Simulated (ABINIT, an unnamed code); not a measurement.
# Quasiparticle gap of KIO3 (R3) in ABINIT, part 3 of 3

Wanted: ground state, empty states, screening and self-energy for KIO3 (R3).

ABINIT 10.8.3; PBEsol and many-body steps on it, plane waves. Known limits of the many-body steps: not at the basis limit; no spin-orbit coupling; coarse k mesh.

So far. Step 3 (Bands along the symmetry lines): The gap is 2.457 eV, as in the run before at this level. Step 4 (Empty states on the mesh, 2×2×2 mesh, 183 bands): On this mesh the gap is 2.457 eV.

## 5. Screening, 2×2×2 mesh, 167 bands, screening to 176.9 eV

The RPA dielectric matrix is built and inverted for each q.

This step: RPA screening on PBEsol, plane waves, norm-conserving pseudopotentials.

Contents of run.abi:

```
acell 3*1.0 Angstrom
rprim 
  3.155098949409 1.821597227778 2.678999402088
  -3.155098949409 1.821597227778 2.678999402088
  0.000000000000 -3.643194455506 2.678999402123
ntypat 3
znucl 19 53 8
natom 5
typat 1 2 3 3 3
xred 
  0.505789000000 0.505789000000 0.505789000000
  0.004742000000 0.004742000000 0.004742000000
  0.599984000000 0.035378000000 0.057337000000
  0.035378000000 0.057337000000 0.599984000000
  0.057337000000 0.599984000000 0.035378000000
pp_dirpath "pseudos"
pseudos "K.upf, I.upf, O.upf"
ecut 36
ngkpt 2 2 2
nshiftk 1
shiftk 0 0 0
kptopt 1
chksymbreak 0
istwfk *1
occopt 1
irdwfk 1
optdriver 3
nband 167
ecuteps 6.5
inclvkb 2
awtr 1
symchi 1
indata_prefix "in"
outdata_prefix "out"
tmpdata_prefix "tmp"
```

Launch:

```
> OMP_NUM_THREADS=1 mpirun -n 4 abinit run.abi > log
```

Numbers of over 12 decimals in the logs are rounded to 6 here.

Log:

```text
.Version 10.8.3 of ABINIT. v10.8.2 released Aug 2026.

 Symmetries : space group R3 (#146); Bravais hR (rhombohedral)
[... echo of the input left out ...]
== DATASET  1 ==================================================================
-   mpi_nproc: 4, omp_nthreads: 1 (-1 if OMP is not activated)

--- !DatasetInfo
iteration_state: {dtset: 1, }
dimensions: {natom: 5, nkpt: 4, mband: 167, nsppol: 1, nspinor: 1, nspden: 1, mpw: 6433, }
cutoff_energies: {ecut:  36.0, pawecutdg:  -1.0, }
electrons: {nelect:   3.40000000E+01, charge:   0.00000000E+00, occopt:   1.00000000E+00, tsmear:   1.00000000E-02, }

 SCREENING: Calculation of the susceptibility and dielectric matrices

 Based on a program developped by R.W. Godby, V. Olevano, G. Onida, and L. Reining.
 Incorporated in ABINIT by V. Olevano, G.-M. Rignanese, and M. Torrent.
.Using double precision arithmetic ; gwpc =  8

[... cell and pseudopotentials left out ...]
--------------------------------------------------------------------------------

 ==== K-mesh for the wavefunctions ====
 Number of points in the irreducible wedge :     4
[... list of points left out ...]
 Together with  3 symmetry operations and time-reversal symmetry
 yields     8 points in the full Brillouin Zone.

 ==== Q-mesh for the screening function ====
 Number of points in the irreducible wedge :     4
[... list of points left out ...]
 Together with  3 symmetry operations and time-reversal symmetry
 yields     8 points in the full Brillouin Zone.

 setmesh: FFT mesh size selected  =    36x   36x   36
          total number of points  =        46656

 vcoul_init : cutoff-mode = AUXILIARY_FUNCTION
 q-points for optical limit:   1
     1)      0.000010    0.000020    0.000030

- screening: taking advantage of time-reversal symmetry
- Maximum band index for partially occupied states nbvw = 17
- Remaining bands to be divided among processors   nbcw = 150
- Number of bands treated by each node ~37

 Number of electrons calculated from density =   34.0000; Expected =   34.0000
 average of density, n =  0.054537
 r_s =    1.6358
 omega_plasma =   22.5269 [eV]

 calculating chi0 at frequencies [eV] :
  1    0.000000E+00    0.000000E+00
  2    0.000000E+00    2.252694E+01

--------------------------------------------------------------------------------
  q-point number  1        q = ( 0.000000, 0.000000, 0.000000) [r.l.u.]
--------------------------------------------------------------------------------
[... chi0 elements left out ...]
 For q-point:  0.000010 0.000020 0.000030
  dielectric constant =   4.2765
  dielectric constant without local fields =   5.0905

  Average fulfillment of the sum rule on Im[epsilon] for q-point    1 :     69.66  [%]
[... wings left out ...]
  q-point number  2        q = ( 0.500000, 0.000000, 0.000000) [r.l.u.]
--------------------------------------------------------------------------------
[... chi0 elements left out ...]
  Average fulfillment of the sum rule on Im[epsilon] for q-point    2 :     75.20  [%]

 [... 2 further q-points ...]
```

Numbers from this step:

```
ε∞ with local fields, on this mesh, along the program's q direction : 4.277
the same without local fields                                       : 5.090
plasma frequency                                                    : 22.53 eV
plane waves in the screening matrix                                 : 467
```

Local fields lower ε∞ by 16 %. On a Γ-centred mesh this coarse the value itself is usually too large, while a short band sum pulls it down.

## 6. Self-energy, 2×2×2 mesh, 167 bands, screening to 176.9 eV

The self-energy is evaluated for the states that the input lists, and the levels follow from it, in one-shot runs by the linearised quasiparticle equation.

This step: G0W0 on PBEsol, plane waves, norm-conserving pseudopotentials.

Edit run.abi of step 5 so:

```diff
@@ -26,8 +26,17 @@
 irdwfk 1
-optdriver 3
+optdriver 4
 nband 167
+gwcalctyp 0
+ecutsigx 36
+symsigma 1
+nkptgw 2
+kptgw 
+  0.5000000000 0.5000000000 0.5000000000
+  0.0000000000 0.0000000000 0.0000000000
+bdgw 
+  16 19
+  15 20
 ecuteps 6.5
-inclvkb 2
-awtr 1
-symchi 1
+irdscr 1
+ppmodel 1
 indata_prefix "in"
```

Log:

```text
.Version 10.8.3 of ABINIT. v10.8.2 released Aug 2026.

 Symmetries : space group R3 (#146); Bravais hR (rhombohedral)
[... echo of the input left out ...]
== DATASET  1 ==================================================================
-   mpi_nproc: 4, omp_nthreads: 1 (-1 if OMP is not activated)

--- !DatasetInfo
iteration_state: {dtset: 1, }
dimensions: {natom: 5, nkpt: 4, mband: 167, nsppol: 1, nspinor: 1, nspden: 1, mpw: 6433, }
cutoff_energies: {ecut:  36.0, pawecutdg:  -1.0, }
electrons: {nelect:   3.40000000E+01, charge:   0.00000000E+00, occopt:   1.00000000E+00, tsmear:   1.00000000E-02, }

 SIGMA: Calculation of the GW corrections

 Based on a program developped by R.W. Godby, V. Olevano, G. Onida, and L. Reining.
 Incorporated in ABINIT by V. Olevano, G.-M. Rignanese, and M. Torrent.
.Using double precision arithmetic ; gwpc =  8

[... cell and pseudopotentials left out ...]
--------------------------------------------------------------------------------

 ==== K-mesh for the wavefunctions ====
 Number of points in the irreducible wedge :     4
[... list of points left out ...]
 Together with  3 symmetry operations and time-reversal symmetry
 yields     8 points in the full Brillouin Zone.

 ==== Q-mesh for screening function ====
 Number of points in the irreducible wedge :     4
[... list of points left out ...]
 Together with  3 symmetry operations and time-reversal symmetry
 yields     8 points in the full Brillouin Zone.

 vcoul_init : cutoff-mode = AUXILIARY_FUNCTION
 q-points for optical limit:   1
     1)      0.000010    0.000020    0.000030
 setmesh: FFT mesh size selected  =    48x   48x   48
          total number of points  =       110592

 Number of electrons calculated from density =   34.0000; Expected =   34.0000
 average of density, n =  0.054537
 r_s =    1.6358
 omega_plasma =   22.5269 [eV]

 === KS Band Gaps ===
  >>>> For spin  1
   Minimum direct gap =   2.4574 [eV], located at k-point      :   0.5000  0.5000  0.5000
   Fundamental gap    =   2.4574 [eV], Top of valence bands at :   0.5000  0.5000  0.5000
                                       Bottom of conduction at :   0.5000  0.5000  0.5000
 SIGMA fundamental parameters:
 PLASMON POLE MODEL  1
 number of plane-waves for SigmaX                 6433
 number of plane-waves for SigmaC and W            467
 number of plane-waves for wavefunctions          6433
 number of bands                                   167
 number of independent spin polarizations            1
 number of spinorial components                      1
 number of k-points in IBZ                           4
 number of q-points in IBZ                           4
 number of symmetry operations                       3
 number of k-points in BZ                            8
 number of q-points in BZ                            8
 number of frequencies for dSigma/dE                 9
 frequency step for dSigma/dE [eV]                0.25
 number of omega for Sigma on real axis              0
 max omega for Sigma on real axis  [eV]           0.00
 zcut for avoiding poles [eV]                     0.10

 EPSILON^-1 parameters (SCR file):
 dimension of the eps^-1 matrix on file            467
 dimension of the eps^-1 matrix used               467
 number of plane-waves for wavefunctions          6433
 number of bands                                   167
 number of q-points in IBZ                           4
 number of frequencies                               2
 number of real frequencies                          1
 number of imag frequencies                          1

 matrix elements of self-energy operator (all in [eV])

 Perturbative Calculation

--- !SelfEnergy_ee
iteration_state: {dtset: 1, }
kpoint     : [   0.500,    0.500,    0.500, ]
spin       : 1
KS_gap     :    2.457
QP_gap     :    4.175
Delta_QP_KS:    1.718
data: !SigmaeeData |
     Band     E0 <VxcDFT>   SigX SigC(E0)      Z dSigC/dE  Sig(E)    E-E0       E
       16   1.318 -19.348 -24.620   4.709   0.754  -0.326 -19.773  -0.425   0.894
       17   1.914 -16.956 -20.562   2.888   0.782  -0.278 -17.517  -0.561   1.352
       18   4.371 -13.616  -9.527  -2.656   0.807  -0.239 -12.459   1.156   5.527
       19   4.371 -13.616  -9.527  -2.656   0.807  -0.239 -12.459   1.156   5.527

--- !SelfEnergy_ee
iteration_state: {dtset: 1, }
kpoint     : [   0.000,    0.000,    0.000, ]
spin       : 1
KS_gap     :    5.973
QP_gap     :    7.269
Delta_QP_KS:    1.296
data: !SigmaeeData |
     Band     E0 <VxcDFT>   SigX SigC(E0)      Z dSigC/dE  Sig(E)    E-E0       E
       15   0.613 -18.621 -23.990   4.662   0.756  -0.323 -19.155  -0.534   0.078
       16   0.613 -18.621 -23.990   4.662   0.756  -0.323 -19.155  -0.534   0.078
       17   0.870 -18.685 -24.138   4.781   0.754  -0.327 -19.191  -0.506   0.364
       18   6.843  -9.380  -5.052  -3.388   0.840  -0.190  -8.590   0.790   7.632
       19   8.373 -16.604 -10.953  -3.497   0.781  -0.280 -14.921   1.682  10.055
       20   8.373 -16.604 -10.953  -3.497   0.781  -0.280 -14.921   1.682  10.055

== END DATASET(S) ==============================================================
================================================================================

 -outvars: echo values of variables after computation  --------
           etotal      0.0000000000E+00
            nband         167
             nkpt           4
          spgroup         146
 [... the other variables as echoed above ...]

 Calculation completed.
```

This step gave:

```yaml
g0w0_gap_on_the_points_computed: 4.175 eV
starting_gap_on_the_mesh: 2.457 eV
k_of_the_valence_top: 0.5, 0.5, 0.5
k_of_the_conduction_bottom: 0.5, 0.5, 0.5
z_at_the_valence_top: 0.782
z_at_the_conduction_bottom: 0.807
least_direct_g0w0_gap_on_the_computed_points: 4.175 eV
```

The gap on the mesh goes from 2.46 eV to 4.17 eV, a correction of +1.72 eV.

Limits: finite bands, cutoff and mesh; no spin-orbit coupling; coarse k mesh. v1 is the top filled band, c1 the lowest empty one. Levels before and after the correction, in eV, zero at the valence-band top of each column:

|  | conduction bottom | valence top |
| --- | --- | --- |
| Kohn-Sham | 2.46 | 0.00 |
| G0W0 | 4.17 | 0.00 |

|  | level | energy (eV) |
| --- | --- | --- |
| Kohn-Sham | (0.5 0.5 0.5) v2 | -0.595 |
| Kohn-Sham | (0.5 0.5 0.5) v1 | 0.000 |
| Kohn-Sham | (0.5 0.5 0.5) c1-c2 | 2.457 |
| G0W0 | (0.5 0.5 0.5) v2 | -0.458 |
| G0W0 | (0.5 0.5 0.5) v1 | 0.000 |
| G0W0 | (0.5 0.5 0.5) c1-c2 | 4.175 |

## 8. What came out

| Quantity | Value |
| --- | --- |
| PBEsol gap | 2.46 eV, direct |
| G0W0 gap on the mesh | 4.17 eV |
| GW settings | 2×2×2 mesh, 167 bands, screening to 176.9 eV, Godby-Needs plasmon pole |
| known limits | not at the basis limit; no spin-orbit coupling; coarse k mesh |

G0W0 moves the gap on the mesh from 2.46 eV to 4.17 eV (+1.72 eV), with Z of 0.78 and 0.81 at the edges. Local fields lower the RPA ε∞ on this mesh from 5.09 to 4.28; a Γ-centred mesh this coarse tends to raise both, most where the direct gap is narrow, while a short band sum lowers them. Only 2 of the mesh's irreducible points were corrected, so a valley elsewhere could overtake. Bands and cutoff are finite, so the gap is not at the basis limit. The miss can reach some tenths of an eV and take either sign; the mesh is an error of its own. In the G0W0 run levels were corrected at 2 k points alone, so a gap called «on the mesh» is the least over those, and an edge elsewhere would be missed. The 2×2×2 mesh is coarse for this cell, which bears on the long-range parts of exchange and screening. The many-body steps are scalar-relativistic: spin-orbit coupling is not in them.

[Paths, hosts, dates, memory and timing lines, banners, echoed tables and standing remarks are left out of the program output.]

[Logs are printed without paths, hosts, clocks, repeated set-up lines and the standing remarks that a program may print on its own settings, such as how far it seeks lower states.]

[Runs of the session that timed out or met a known fault of the program may be left out.]

[Hosts, paths, dates, database ids (printed as entryN), source tags and the programs' standing remarks are cut or masked in the printed files.]

[G0W0 gaps are taken among the corrected bands and points alone; a level outside them can change the order at an edge.]

[Where the unnamed code stands beside ABINIT at settings called matched, ABINIT's density can come from a denser mesh and the files from another edition; pairs whose starting gaps differed by over 0.03 eV were left out, so agreement reads better than it is.]
